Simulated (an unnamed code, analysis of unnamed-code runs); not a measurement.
# V_O (0) in a 72-atom cell of SiO2 (P3_221), part 2 of 2

Aim: the structure, spin and electronic states of V_O in SiO2 (P3_221) with charge 0. The model is a cell of 72 host atoms with 1 O taken out.

unnamed code; plane-wave PAW DFT, PBE; relaxation and single points of a defect supercell.

So far. Step 2 (Geometry, PBE): Among the atoms that came to bonding distance: Si10–Si20 2.46 Å (from 3.12).

## 3. Levels and charges at this geometry

Level of this step: plane-wave PAW DFT, PBE; single point of a neutral defect supercell on the structure relaxed with PBE; PAW set soft_1 (unnamed code).

This run also reports how far each state near the gap is spread.

Contents of q0.point/input.yaml:

```yaml
crystal:
  checkpoint: "../q0.relax_smeared.run"
  host: checkpoint
basis:
  ecutwfc: 420
  xc_grid: 2
hamiltonian:
  xc: pbe
  pseudopotentials: { kind: paw, paw: { folder: soft_1 } }
kpoints:
  mp_grid: { grid: [1, 1, 1] }
scf:
  occupations: { method: fermi_dirac, width: 0.01 }
  max_iter: 60
output:
  forces: true
  eigenvalues: true
  charged_corrections:
    epsilon: [2.49, 2.49, 2.52]
    static_epsilon: [4.63, 4.63, 4.85]
    defect_position: [0.292779, 0.42071, 0.436092]
  eigenstates: { localisation: true }
  populations: true
  band_densities: [{ bands: [v1, v1] }, { bands: [c1, c1] }]
  write_density: true
  write_potential: true
  volumetric_format: npy
checkpoint:
  read: "../q0.relax_smeared.run"
  write: "../q0.point.run"
  compress: false
  write_wavefunctions: false
  write_every: 100000
```

Started as:

```sh
> dft run input.yaml --threads 4 --pin off --max-ram 11304MiB --backend cpu --events-out ev --progress --plain --runs-dir out
```

Numbers of over 12 decimals in the logs are rounded to 6 here.

The program printed:

```text
[...]
crystal.checkpoint: the structure is that of <dir>, a `relax` run, at its step 9: its result, under pbe at a charge of 0 e; 71 atoms read, 0 with a starting moment; crystal.structure_sha256 for this input is
[...]
Crystal: 71 atoms, lattice volume = 962.197 Å³
Basis set: ecut = 420 eV, 18793 PW (Γ), exchange–correlation on 144×144×150 points (8 copies of the dense FFT grid, shifted against one another)
Bands: 260, of which v1, the nominal top of the filled ones, is band 189 counted from 1 (188 counted from 0)
Symmetry: 1 space group operations
[...]
k-points: 1
[...]
Stability of the state it starts from, as read at its close in the unpolarized treatment: not read negative (Ritz values of 1 − χ₀K, real part plus size of imaginary part, from 1.0 to 1.3, by its mixing steps under no symmetry)
[...]
SCF iter   1: F=—  HF=-42007.925177 eV  |F-HF|=—  |Δ(HF+E_count)|=         —  Δρ=1.33e-6  dr2=1.42e-8  ethr=1.19e-11  ⟨swp⟩=6.0  Hψ=623  notcnv=0
[...]
SCF iter   2: F=-42007.925177 eV  HF=-42007.925177 eV  |F-HF|=1.06e-9  |Δ(HF+E_count)|=  8.80e-10  Δρ=4.61e-7  dr2=2.13e-9  ethr=3.76e-12  ⟨swp⟩=9.0  Hψ=1525  notcnv=0
SCF 1 converged in 2 iterations: F = -42007.925177 eV  dr2 = 2.13e-9
[...]
SCF converged after 2 iterations
Free energy (F): -42007.925177 eV
[...]
Internal energy: -42007.925177 eV  (E = F + TS)
E sigma→0 (E₀):  -42007.925177 eV
Fermi energy:    4.978461 eV
[...]
--- Forces (eV/Å), atoms counted from 1 ---
  atom   1  Si     0.00012525    -0.00092352    -0.00041775
  atom   2  Si     0.00046469    -0.00014614    -0.00019287
  [... 1 atom left out ...]
  atom   4  O      0.00135154     0.00071194     0.00181276
  [... 1 atom left out ...]
  atom   6  O     -0.00060500     0.00123615     0.00008042
  [... 3 atoms left out ...]
  atom  10  Si    -0.00021194    -0.00208569     0.00063997
  [... 3 atoms left out ...]
  atom  14  O      0.00139889     0.00052254    -0.00153926
  [... 1 atom left out ...]
  atom  16  O     -0.00159573     0.00093939    -0.00146923
  [... 3 atoms left out ...]
  atom  20  Si    -0.00078646     0.00240325    -0.00134989
  [... 3 atoms left out ...]
  atom  24  O      0.00042115    -0.00102373     0.00016772
  [... 1 atom left out ...]
  atom  26  O     -0.00035370    -0.00224054     0.00196913
  [... 1 atom left out ...]
  atom  28  Si    -0.00011474     0.00011372     0.00002274
  [... 6 atoms left out ...]
  atom  35  O      0.00021784    -0.00040112    -0.00030683
  [... 36 atoms left out ...]
  max |Σ_I F_I| component: 5.63e-6 eV/Å
--- Band table (eV) ---
[...]
--- Löwdin populations: 71 sites ---
  site symbol       q [e]
     0     Si      2.2760
     1     Si      2.2714
  [... 1 atom left out ...]
     3      O      6.7509
  [... 1 atom left out ...]
     5      O      6.7512
  [... 3 atoms left out ...]
     9     Si      2.6711
  [... 3 atoms left out ...]
    13      O      6.7494
  [... 1 atom left out ...]
    15      O      6.7474
  [... 3 atoms left out ...]
    19     Si      2.6597
  [... 3 atoms left out ...]
    23      O      6.7506
  [... 1 atom left out ...]
    25      O      6.7463
  [... 1 atom left out ...]
    27     Si      2.2754
  [... 6 atoms left out ...]
    34      O      6.7569
  [... 36 atoms left out ...]
  spilling = 0.013646 (of n_electrons = 378.000000)
--- Band densities, each state counted as filled ---
  window                                       electrons  max residual (eV)  cut levels
  bands: [v1, v1]                               2.000000             1.5e-9           0
  bands: [c1, c1]                               2.000000             1.7e-5           0
```

The job ended after 5.3 s (4 threads of Arm Neoverse V1, shared host; peak memory 1.1 GiB; 19 s of CPU time).

States next to the filling edge at the first k-point, on the run's own zero (eigenstates.tsv). The participation number counts the atoms that a state is spread over, of 71; bands count from 0.

| spin | band | energy (eV) | occupation | participation | largest share on | share |
| --- | --- | --- | --- | --- | --- | --- |
| both | 183 | 1.755 | 2.00 | 29.5 | O71 | 0.08 |
| both | 184 | 1.836 | 2.00 | 30.9 | O34 | 0.07 |
| both | 185 | 1.875 | 2.00 | 32.1 | O21 | 0.08 |
| both | 186 | 1.909 | 2.00 | 26.9 | O31 | 0.07 |
| both | 187 | 1.959 | 2.00 | 24.6 | O16 | 0.11 |
| both | 188 | 2.261 | 2.00 | 8.8 | Si10 | 0.19 |
| both | 189 | 7.696 | 0.00 | 67.2 | O31 | 0.02 |
| both | 190 | 8.602 | 0.00 | 10.0 | Si20 | 0.21 |
| both | 191 | 8.673 | 0.00 | 8.3 | Si20 | 0.24 |
| both | 192 | 8.997 | 0.00 | 10.4 | Si10 | 0.21 |
| both | 193 | 9.485 | 0.00 | 51.8 | O60 | 0.04 |

Under PBE at the zone centre alone, the highest filled state is spread over 9 of 71 atoms, and the lowest empty one, 5.43 eV above it, is spread over 67 of 71 atoms.

Löwdin populations of the atoms near the centre, and their excess over far atoms of the same element, which can also hold differences between inequivalent host sites (the log counts sites from 0):

| atom | distance from the centre (Å) | electrons | excess |
| --- | --- | --- | --- |
| Si20 | 1.26 | 2.660 | 0.390 |
| Si10 | 1.39 | 2.671 | 0.401 |
| O24 | 2.19 | 6.751 | -0.006 |
| O16 | 2.38 | 6.747 | -0.009 |
| O26 | 2.44 | 6.746 | -0.010 |
| O14 | 2.45 | 6.749 | -0.007 |
| O4 | 2.55 | 6.751 | -0.005 |
| O6 | 2.69 | 6.751 | -0.005 |

Smooth density of the highest filled band in the bc plane at fractional x = 0.293, through the centre, with atoms of Si and O within 0.45 Å of it.

Ten steps, logarithmic in the rise over the least value, from '_' (0.00 Å⁻³) to '@' (0.27 Å⁻³), each cell a mean:
```
________________________________________________________
______________________..__________________________....__
________________________________________________________
________________________________________________________
________________________________________________________
________________________________________________________
__..::..________________________________________________
__....__________________________________________________
________________________________________________________
________________________________________________________
____________________::--::..____________________________
______________..::==****++==::__..::..__________________
__......______::++%%@@@@%%**==..==++--__....____________
..::::..::==--::**@@@@@@@@%%++..++++::..::::..__..--..__
..::....++**==::**%%@@@@@@%%++..::::__..::..______..____
______..--==::..==**##%%##++::..______....______________
________....____::--==++==..____________________________
__________________......________....____________________
______________________________::::..____________________
____________________________........____________________
________________________________________________________
________________________________________________________
________________________________________________________
________________________________________________________
```
Columns run along b (10.0 Å), rows up along c (11.0 Å). Atoms in or near the plane, at fractional coordinates: Si at (0.26, 0.00), Si at (0.00, 0.33), Si at (0.28, 0.48), O at (0.41, 0.93), Si at (0.76, 0.00), Si at (0.47, 0.35), O at (0.89, 0.42), Si at (0.75, 0.50), Si at (0.50, 0.83), O at (0.92, 0.93).

Smooth density of the lowest empty band in the bc plane at fractional x = 0.293, through the centre, with atoms of Si and O within 0.45 Å of it.

Ten steps, logarithmic in the rise over the least value, from '0' (0.00 × 1e-2 Å⁻³) to '9' (3.58 × 1e-2 Å⁻³), each cell a mean:
```
2432234542466224322345534762
3431103542798434311135427994
5641102441576245412114415862
5553113443223455531123432235
4333334444445543443334444566
2221244444455430133444445555
1441244444444310023444444442
0111344333333321134444444442
3223333223333333344443444443
4444432222222333444444455444
4444433221111223344444555444
3333334311110012233333454223
2221123213553100001023313430
2212201025665300023113237761
3312300024565312111012126641
4321011001232123321233311134
3233333210000123333334434455
2023443322222110133444444554
0002444333332100134444444442
1123444333333211234444444443
3334443344444333333333444444
4444433445544444443223455544
4444444456544444443334566544
3444444455421234444444554212
```
Columns run along b (10.0 Å), rows up along c (11.0 Å). Atoms in or near the plane, at fractional coordinates: Si at (0.26, 0.00), Si at (0.00, 0.33), Si at (0.28, 0.48), O at (0.41, 0.93), Si at (0.76, 0.00), Si at (0.47, 0.35), O at (0.89, 0.42), Si at (0.75, 0.50), Si at (0.50, 0.83), O at (0.92, 0.93).

Valence density in the bc plane at fractional x = 0.293, through the centre, with atoms of Si and O within 0.45 Å of it. It is the smooth field of the valence electrons, not physical close to the nuclei.

Values in e/Å³, 13 rows by 16 columns, each cell a mean:
```
0.2 0.2 0.4 0.4 0.3 1.2 4.8 2.6 0.3 0.2 0.5 0.5 0.3 1.2 4.4 2.3
0.3 0.4 0.6 0.3 0.1 0.5 2.4 1.6 0.3 0.4 0.7 0.4 0.2 0.5 2.4 1.6
0.6 0.6 0.2 0.1 0.0 0.0 0.1 0.3 0.5 0.4 0.2 0.1 0.0 0.0 0.1 0.3
1.3 1.3 0.2 0.0 0.0 0.0 0.0 0.2 0.7 0.5 0.1 0.0 0.0 0.0 0.0 0.2
0.2 0.3 0.1 0.1 0.1 0.1 0.0 0.0 0.1 0.1 0.1 0.1 0.1 0.1 0.0 0.1
0.0 0.0 0.1 0.2 0.4 0.2 0.1 0.0 0.0 0.0 0.1 0.3 0.3 0.2 0.1 0.0
0.1 0.1 0.2 0.3 0.3 0.3 0.3 0.1 0.1 0.3 0.6 0.4 0.2 0.7 1.2 0.4
0.3 0.5 1.4 1.0 0.3 0.4 0.5 0.4 0.3 0.9 1.3 0.4 0.3 1.8 5.6 1.8
0.3 0.4 0.6 0.3 0.1 0.1 0.3 0.3 0.4 0.4 0.2 0.1 0.1 0.3 0.8 0.5
0.8 0.5 0.1 0.0 0.0 0.0 0.1 0.4 0.8 0.3 0.1 0.0 0.0 0.0 0.1 0.3
0.4 0.2 0.1 0.0 0.0 0.0 0.0 0.1 0.2 0.1 0.0 0.0 0.0 0.0 0.0 0.1
0.0 0.0 0.1 0.2 0.2 0.1 0.0 0.0 0.0 0.0 0.1 0.2 0.2 0.1 0.0 0.0
0.0 0.0 0.1 0.3 0.3 0.3 0.3 0.2 0.0 0.0 0.2 0.4 0.3 0.3 0.3 0.2
```
Columns run along b (10.0 Å), rows up along c (11.0 Å). Atoms in or near the plane, at fractional coordinates: Si at (0.26, 0.00), Si at (0.00, 0.33), Si at (0.28, 0.48), O at (0.41, 0.93), Si at (0.76, 0.00), Si at (0.47, 0.35), O at (0.89, 0.42), Si at (0.75, 0.50), Si at (0.50, 0.83), O at (0.92, 0.93).

From the caveats of place-levels on the PBE run of this state at the zone centre alone, each cut to its opening words:

- charge 0: its only k-point is the zone centre, where a defect's energies can be off by tenths of an eV or more
- charge 0: its displacements don't fall off away from the defect: farther atoms stand 0.07 Å off the host's places

## 4. What came out

| Item | Value |
| --- | --- |
| charge | 0 |
| total moment | none, the run has no spin polarisation |
| energy gained in the first finished relaxation of this state as set up | 3.46 eV, from the randomly displaced start |
| largest displacement from the ideal sites | 0.54 Å |
| atoms nearest to the centre | Si 1.26, Si 1.39, O 2.19, O 2.38, O 2.44, O 2.45 Å |
| highest filled state at the first k-point | spread over 9 of 71 atoms |
| lowest empty state at the first k-point | 5.43 eV above it, spread over 67 of 71 atoms |

In words: At charge 0 the cell relaxes by 3.46 eV from its start (a figure that depends in part on that start) in its first finished relaxation; after the last one (PBE) atoms stand up to 0.54 Å from the ideal sites; at the first k-point the highest filled state is spread over 9 of 71 atoms and the lowest empty one lies 5.43 eV above it. place-levels (PBE) holds charge 0 at 0 μB, and puts (+1/0) at 0.41 eV (no change of the lowest state) above the valence top, with a gap of 5.68 eV. The energy fell by 3.463 eV from the randomly displaced start; against the sites as typed, O24 ends farthest off, by 0.54 Å, once the mean shift is taken out. What this leaves open: sampling at the zone centre alone can move energies of charged and open-shell states by tenths of an eV or more in cells of this size; PBE makes the gap too small and tends to spread out bound carriers.

[Logs are printed without paths, hosts, clocks, repeated set-up lines and the standing remarks that a program may print on its own settings, such as how far it seeks lower states.]

[Hosts, paths, dates, database ids (printed as entryN), source tags and the programs' standing remarks are cut or masked in the printed files.]

[A defect's name tells the site on which it was built; relaxed atoms can leave that site.]

[For some hosts the program warned that the k-mesh of the response run may be too coarse for force constants and the static dielectric constant; such warnings are not shown here.]
